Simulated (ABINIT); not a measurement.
# Cl (Cmce): a self-consistent loop beyond G0W0, cycle by cycle, part 3 of 3

Aim: iterate the self-energy on Cl (Cmce) and follow the gap from cycle to cycle.

ABINIT 10.8.3; PBE and many-body steps on it, plane waves. Known limits of the many-body steps: not at the basis limit; coarse k mesh.

So far. Step 11 (QSGW, cycle 3): Against the cycle before, the gap moves by +0.150 eV.

### 13. Screening, 4×4×2 mesh, 101 bands, screening to 108.8 eV

This step: RPA screening on PBE from quasiparticle energies and orbitals, plane waves, norm-conserving pseudopotentials.

run.abi reads:

```
acell 3*1.0 Angstrom
rprim 
  3.145000000000 -2.250000000000 0.000000000000
  3.145000000000 2.250000000000 0.000000000000
  0.000000000000 0.000000000000 8.210000000000
ntypat 1
znucl 17
natom 4
typat 1 1 1 1
xred 
  0.870000000000 0.130000000000 0.100000000000
  0.630000000000 0.370000000000 0.600000000000
  0.130000000000 0.870000000000 0.900000000000
  0.370000000000 0.630000000000 0.400000000000
pp_dirpath "pseudos"
pseudos "Cl.upf"
ecut 25
ngkpt 4 4 2
nshiftk 1
shiftk 0 0 0
kptopt 1
chksymbreak 0
istwfk *1
occopt 1
irdwfk 1
optdriver 3
nband 101
ecuteps 4
inclvkb 2
awtr 1
symchi 1
irdqps 1
gwcalctyp 28
nqptdm 13
qptdm 
  0.2500000000 0.0000000000 0.0000000000
  0.5000000000 0.0000000000 0.0000000000
  0.2500000000 0.2500000000 0.0000000000
  0.5000000000 0.2500000000 0.0000000000
  -0.2500000000 0.2500000000 0.0000000000
  0.5000000000 0.5000000000 0.0000000000
  0.0000000000 0.0000000000 0.5000000000
  0.2500000000 0.0000000000 0.5000000000
  0.5000000000 0.0000000000 0.5000000000
  0.2500000000 0.2500000000 0.5000000000
  0.5000000000 0.2500000000 0.5000000000
  -0.2500000000 0.2500000000 0.5000000000
  0.5000000000 0.5000000000 0.5000000000
indata_prefix "in"
outdata_prefix "out"
tmpdata_prefix "tmp"
```

mrgscr.stdin reads:

```
2
merged
q0_SCR
out_SCR
1
```

Command:

```console
$ OMP_NUM_THREADS=1 mpirun -n 4 abinit run.abi > log; mrgscr < mrgscr.stdin
```

Numbers of over 12 decimals in the logs are rounded to 6 here.

The program printed:

```text
.Version 10.8.3 of ABINIT. v10.8.2 released Aug 2026.

 Symmetries : space group Cm c a (# 64); Bravais oC (1-face-center ortho.)
[... echo of the input left out ...]
== DATASET  1 ==================================================================
-   mpi_nproc: 4, omp_nthreads: 1 (-1 if OMP is not activated)

--- !DatasetInfo
iteration_state: {dtset: 1, }
dimensions: {natom: 4, nkpt: 14, mband: 101, nsppol: 1, nspinor: 1, nspden: 1, mpw: 4726, }
cutoff_energies: {ecut:  25.0, pawecutdg:  -1.0, }
[...]
q-point number  1        q = ( 0.250000, 0.000000, 0.000000) [r.l.u.]
--------------------------------------------------------------------------------
[... chi0 elements left out ...]
  Average fulfillment of the sum rule on Im[epsilon] for q-point    2 :     83.51  [%]

--------------------------------------------------------------------------------
  q-point number  2        q = ( 0.500000, 0.000000, 0.000000) [r.l.u.]
--------------------------------------------------------------------------------
[... chi0 elements left out ...]
  Average fulfillment of the sum rule on Im[epsilon] for q-point    3 :     75.98  [%]

 [... 11 further q-points ...]
```

Run time: 98 s. Hardware: 4 MPI ranks of Intel Xeon Platinum 8259CL at 2.50GHz (Skylake/Cascade Lake), shared host; peak memory 1.3 GiB; 6.5 min of CPU time.

Numbers from this step:

| Item | Value |
| --- | --- |
| plasma frequency | 18.23 eV |
| plane waves in the screening matrix | 299 |

This screening reads the quasiparticle levels of the cycle before.

### 14. QSGW, cycle 4

This step: QSGW on PBE, plane waves, norm-conserving pseudopotentials.

run.abi, as its differences from that of step 13:

```diff
@@ -25,12 +25,10 @@
 irdwfk 1
-optdriver 3
+optdriver 4
 nband 101
-ecuteps 4
-inclvkb 2
-awtr 1
-symchi 1
-irdqps 1
 gwcalctyp 28
-nqptdm 13
-qptdm 
+ecutsigx 25
+symsigma 0
+nkptgw 14
+kptgw 
+  0.0000000000 0.0000000000 0.0000000000
   0.2500000000 0.0000000000 0.0000000000
@@ -48,2 +46,22 @@
   0.5000000000 0.5000000000 0.5000000000
+bdgw 
+  5 20
+  5 20
+  5 20
+  5 20
+  5 20
+  5 20
+  5 20
+  5 20
+  5 20
+  5 20
+  5 20
+  5 20
+  5 20
+  5 20
+ecuteps 4
+irdscr 1
+ppmodel 1
+irdqps 1
+rhoqpmix 0.3
 indata_prefix "in"
```

Command:

```console
$ OMP_NUM_THREADS=1 mpirun -n 4 abinit run.abi > log
```

The program printed:

```text
.Version 10.8.3 of ABINIT. v10.8.2 released Aug 2026.

 Symmetries : space group Cm c a (# 64); Bravais oC (1-face-center ortho.)
[... echo of the input left out ...]
== DATASET  1 ==================================================================
-   mpi_nproc: 4, omp_nthreads: 1 (-1 if OMP is not activated)

--- !DatasetInfo
iteration_state: {dtset: 1, }
dimensions: {natom: 4, nkpt: 14, mband: 101, nsppol: 1, nspinor: 1, nspden: 1, mpw: 4726, }
cutoff_energies: {ecut:  25.0, pawecutdg:  -1.0, }
[...]
.  kptgw no:  3; Maximum DeltaE = (  -0.013  -0.000) for band index:  6
[...]
.  kptgw no: 13; Maximum DeltaE = (  -0.012  -0.000) for band index:  6
.  kptgw no: 14; Maximum DeltaE = (   0.012  -0.000) for band index:  4

== END DATASET(S) ==============================================================
================================================================================

 -outvars: echo values of variables after computation  --------
           etotal      0.0000000000E+00
            nband         101
             nkpt          14
          spgroup          64
 [... the other variables as echoed above ...]

 Calculation completed.
```

Wall time 9.7 min (4 MPI ranks); peak memory 2.3 GiB.

Numbers from this step:

```yaml
quasiparticle_gap_on_the_mesh: 7.166 eV
gap_of_the_density_functional_on_the_mesh: 2.469 eV
k_of_the_valence_top: 0.5, 0, 0.5
k_of_the_conduction_bottom: 0.25, 0, 0
least_direct_quasiparticle_gap_on_the_computed_points: 7.317 eV
```

Against the cycle before, the gap moves by +0.021 eV.

### 15. Screening, 4×4×2 mesh, 101 bands, screening to 108.8 eV

This step: RPA screening on PBE, plane waves, norm-conserving pseudopotentials.

run.abi reads:

```
acell 3*1.0 Angstrom
rprim 
  3.145000000000 -2.250000000000 0.000000000000
  3.145000000000 2.250000000000 0.000000000000
  0.000000000000 0.000000000000 8.210000000000
ntypat 1
znucl 17
natom 4
typat 1 1 1 1
xred 
  0.870000000000 0.130000000000 0.100000000000
  0.630000000000 0.370000000000 0.600000000000
  0.130000000000 0.870000000000 0.900000000000
  0.370000000000 0.630000000000 0.400000000000
pp_dirpath "pseudos"
pseudos "Cl.upf"
ecut 25
ngkpt 4 4 2
nshiftk 1
shiftk 0 0 0
kptopt 1
chksymbreak 0
istwfk *1
occopt 1
irdwfk 1
optdriver 3
nband 101
ecuteps 4
inclvkb 2
awtr 1
symchi 1
gwcalctyp 28
mbpt_sciss 4.810 eV
nqptdm 1
qptdm 
  0 0 0
indata_prefix "in"
outdata_prefix "out"
tmpdata_prefix "tmp"
```

The program printed:

```text
.Version 10.8.3 of ABINIT. v10.8.2 released Aug 2026.

 Symmetries : space group Cm c a (# 64); Bravais oC (1-face-center ortho.)
[... echo of the input left out ...]
== DATASET  1 ==================================================================
-   mpi_nproc: 4, omp_nthreads: 1 (-1 if OMP is not activated)

--- !DatasetInfo
iteration_state: {dtset: 1, }
dimensions: {natom: 4, nkpt: 14, mband: 101, nsppol: 1, nspinor: 1, nspden: 1, mpw: 4726, }
cutoff_energies: {ecut:  25.0, pawecutdg:  -1.0, }
[...]
[... chi0 elements left out ...]
 For q-point:  0.000010 0.000020 0.000030
  dielectric constant =   2.1365
  dielectric constant without local fields =   2.4949

  Average fulfillment of the sum rule on Im[epsilon] for q-point    1 :     85.38  [%]
[... wings left out ...]
== END DATASET(S) ==============================================================
================================================================================

 -outvars: echo values of variables after computation  --------
           etotal      0.0000000000E+00
            nband         101
             nkpt          14
          spgroup          64
 [... the other variables as echoed above ...]

 Calculation completed.
```

Wall time 21 s (4 MPI ranks); peak memory 1.3 GiB.

This step gave:

```yaml
eps_infinity_with_local_fields_on_this_mesh_along_the_program_s_q_direction: 2.136
the_same_without_local_fields: 2.495
plasma_frequency: 18.23 eV
plane_waves_in_the_screening_matrix: 299
```

This screening uses the functional's bands under a rigid shift, the mean opening of the cycle before.

### 16. Screening, 4×4×2 mesh, 101 bands, screening to 108.8 eV

This step: RPA screening on PBE from quasiparticle energies and orbitals, plane waves, norm-conserving pseudopotentials.

run.abi, as its differences from that of step 15:

```diff
@@ -31,7 +31,19 @@
 symchi 1
+irdqps 1
 gwcalctyp 28
-mbpt_sciss 4.810 eV
-nqptdm 1
+nqptdm 13
 qptdm 
-  0 0 0
+  0.2500000000 0.0000000000 0.0000000000
+  0.5000000000 0.0000000000 0.0000000000
+  0.2500000000 0.2500000000 0.0000000000
+  0.5000000000 0.2500000000 0.0000000000
+  -0.2500000000 0.2500000000 0.0000000000
+  0.5000000000 0.5000000000 0.0000000000
+  0.0000000000 0.0000000000 0.5000000000
+  0.2500000000 0.0000000000 0.5000000000
+  0.5000000000 0.0000000000 0.5000000000
+  0.2500000000 0.2500000000 0.5000000000
+  0.5000000000 0.2500000000 0.5000000000
+  -0.2500000000 0.2500000000 0.5000000000
+  0.5000000000 0.5000000000 0.5000000000
 indata_prefix "in"
```

mrgscr.stdin is that of step 13.

Command:

```console
$ OMP_NUM_THREADS=1 mpirun -n 4 abinit run.abi > log; mrgscr < mrgscr.stdin
```

The program printed:

```text
.Version 10.8.3 of ABINIT. v10.8.2 released Aug 2026.

 Symmetries : space group Cm c a (# 64); Bravais oC (1-face-center ortho.)
[... echo of the input left out ...]
== DATASET  1 ==================================================================
-   mpi_nproc: 4, omp_nthreads: 1 (-1 if OMP is not activated)

--- !DatasetInfo
iteration_state: {dtset: 1, }
dimensions: {natom: 4, nkpt: 14, mband: 101, nsppol: 1, nspinor: 1, nspden: 1, mpw: 4726, }
cutoff_energies: {ecut:  25.0, pawecutdg:  -1.0, }
[...]
q-point number  1        q = ( 0.250000, 0.000000, 0.000000) [r.l.u.]
--------------------------------------------------------------------------------
[... chi0 elements left out ...]
  Average fulfillment of the sum rule on Im[epsilon] for q-point    2 :     83.57  [%]

--------------------------------------------------------------------------------
  q-point number  2        q = ( 0.500000, 0.000000, 0.000000) [r.l.u.]
--------------------------------------------------------------------------------
[... chi0 elements left out ...]
  Average fulfillment of the sum rule on Im[epsilon] for q-point    3 :     76.02  [%]

 [... 11 further q-points ...]
```

The job ended after 94 s (4 MPI ranks; peak memory 1.3 GiB).

This step gave:

| Property | Result |
| --- | --- |
| plasma frequency | 18.23 eV |
| plane waves in the screening matrix | 299 |

This screening reads the quasiparticle levels of the cycle before.

### 17. QSGW, cycle 5

This step: QSGW on PBE, plane waves, norm-conserving pseudopotentials.

run.abi, as its differences from that of step 16:

```diff
@@ -25,12 +25,10 @@
 irdwfk 1
-optdriver 3
+optdriver 4
 nband 101
-ecuteps 4
-inclvkb 2
-awtr 1
-symchi 1
-irdqps 1
 gwcalctyp 28
-nqptdm 13
-qptdm 
+ecutsigx 25
+symsigma 0
+nkptgw 14
+kptgw 
+  0.0000000000 0.0000000000 0.0000000000
   0.2500000000 0.0000000000 0.0000000000
@@ -48,2 +46,22 @@
   0.5000000000 0.5000000000 0.5000000000
+bdgw 
+  5 20
+  5 20
+  5 20
+  5 20
+  5 20
+  5 20
+  5 20
+  5 20
+  5 20
+  5 20
+  5 20
+  5 20
+  5 20
+  5 20
+ecuteps 4
+irdscr 1
+ppmodel 1
+irdqps 1
+rhoqpmix 0.3
 indata_prefix "in"
```

Command:

```console
$ OMP_NUM_THREADS=1 mpirun -n 4 abinit run.abi > log
```

The program printed:

```text
.Version 10.8.3 of ABINIT. v10.8.2 released Aug 2026.

 Symmetries : space group Cm c a (# 64); Bravais oC (1-face-center ortho.)
[... echo of the input left out ...]
== DATASET  1 ==================================================================
-   mpi_nproc: 4, omp_nthreads: 1 (-1 if OMP is not activated)

--- !DatasetInfo
iteration_state: {dtset: 1, }
dimensions: {natom: 4, nkpt: 14, mband: 101, nsppol: 1, nspinor: 1, nspden: 1, mpw: 4726, }
cutoff_energies: {ecut:  25.0, pawecutdg:  -1.0, }
[...]
.  kptgw no:  3; Maximum DeltaE = (   0.001   0.000) for band index: 10
[...]
.  kptgw no: 13; Maximum DeltaE = (   0.000   0.000) for band index: 10
.  kptgw no: 14; Maximum DeltaE = (  -0.001  -0.001) for band index:  8

== END DATASET(S) ==============================================================
================================================================================

 -outvars: echo values of variables after computation  --------
           etotal      0.0000000000E+00
            nband         101
             nkpt          14
          spgroup          64
 [... the other variables as echoed above ...]

 Calculation completed.
```

It took 8.2 min on 4 MPI ranks; peak memory 2.3 GiB; 33 min of CPU time.

Numbers from this step:

```yaml
quasiparticle_gap_on_the_mesh: 7.165 eV
gap_of_the_density_functional_on_the_mesh: 2.469 eV
k_of_the_valence_top: 0.5, 0, 0.5
k_of_the_conduction_bottom: 0.25, 0, 0
least_direct_quasiparticle_gap_on_the_computed_points: 7.318 eV
```

Against the cycle before, the gap moves by −0.001 eV.

### 18. Side by side

Times are wall times on 4 MPI ranks of Intel Xeon Platinum 8259CL at 2.50GHz (Skylake/Cascade Lake), shared host, good to a factor of about two. A run's time includes the screening step that it read.

| run | mesh | bands | screening cutoff (eV) | DFT gap (eV) | gap on the mesh (eV) | direct (eV) | ε∞ used | time |
| --- | --- | --- | --- | --- | --- | --- | --- | --- |
| G0W0 | 4×4×2 | 101 | 108.8 | 2.469 | 5.637 | 5.688 | 2.82 | 2.5 min |
| QSGW, cycle 1 | 4×4×2 | 101 | 108.8 | 2.469 | 6.317 | 6.508 | 2.82 | 12 min |
| QSGW, cycle 2 | 4×4×2 | 101 | 108.8 | 2.469 | 6.995 | 7.150 | 2.20 | 13 min |
| QSGW, cycle 3 | 4×4×2 | 101 | 108.8 | 2.469 | 7.145 | 7.293 | 2.15 | 13 min |
| QSGW, cycle 4 | 4×4×2 | 101 | 108.8 | 2.469 | 7.166 | 7.317 | 2.14 | 12 min |
| QSGW, cycle 5 | 4×4×2 | 101 | 108.8 | 2.469 | 7.165 | 7.318 | 2.14 | 10 min |

### 19. Outcome

| Property | Result |
| --- | --- |
| G0W0 | 5.637 eV |
| QSGW, cycle 1 | 6.317 eV |
| QSGW, cycle 2 | 6.995 eV |
| QSGW, cycle 3 | 7.145 eV |
| QSGW, cycle 4 | 7.166 eV |
| QSGW, cycle 5 | 7.165 eV |
| known limits | not at the basis limit; coarse k mesh |

**Reading.** Only the bands that the input lists are updated; the others, empty or deep, keep the functional's energies or take a rigid shift. QSGW ends at 7.17 eV, +1.53 eV from G0W0, after 5 cycles that took 58 min beside the first screening; the last moved the gap by 0.001 eV. Bands and cutoff are finite, so the gap is not at the basis limit. The miss can reach some tenths of an eV and take either sign; the mesh is an error of its own. The 4×4×2 mesh is coarse for this cell, which bears on the long-range parts of exchange and screening. In the updated screening the q = 0 part is built from Kohn-Sham bands under a rigid shift, the other q from the quasiparticle levels.

[Paths, hosts, dates, memory and timing lines, banners, echoed tables and standing remarks are left out of the program output.]

[Logs are printed without paths, hosts, clocks, repeated set-up lines and the standing remarks that a program may print on its own settings, such as how far it seeks lower states.]

[Runs of the session that timed out or met a known fault of the program may be left out.]

[Hosts, paths, dates, database ids (printed as entryN), source tags and the programs' standing remarks are cut or masked in the printed files.]

[G0W0 gaps are taken among the corrected bands and points alone; a level outside them can change the order at an edge.]

[Where the unnamed code stands beside ABINIT at settings called matched, ABINIT's density can come from a denser mesh and the files from another edition; pairs whose starting gaps differed by over 0.03 eV were left out, so agreement reads better than it is.]
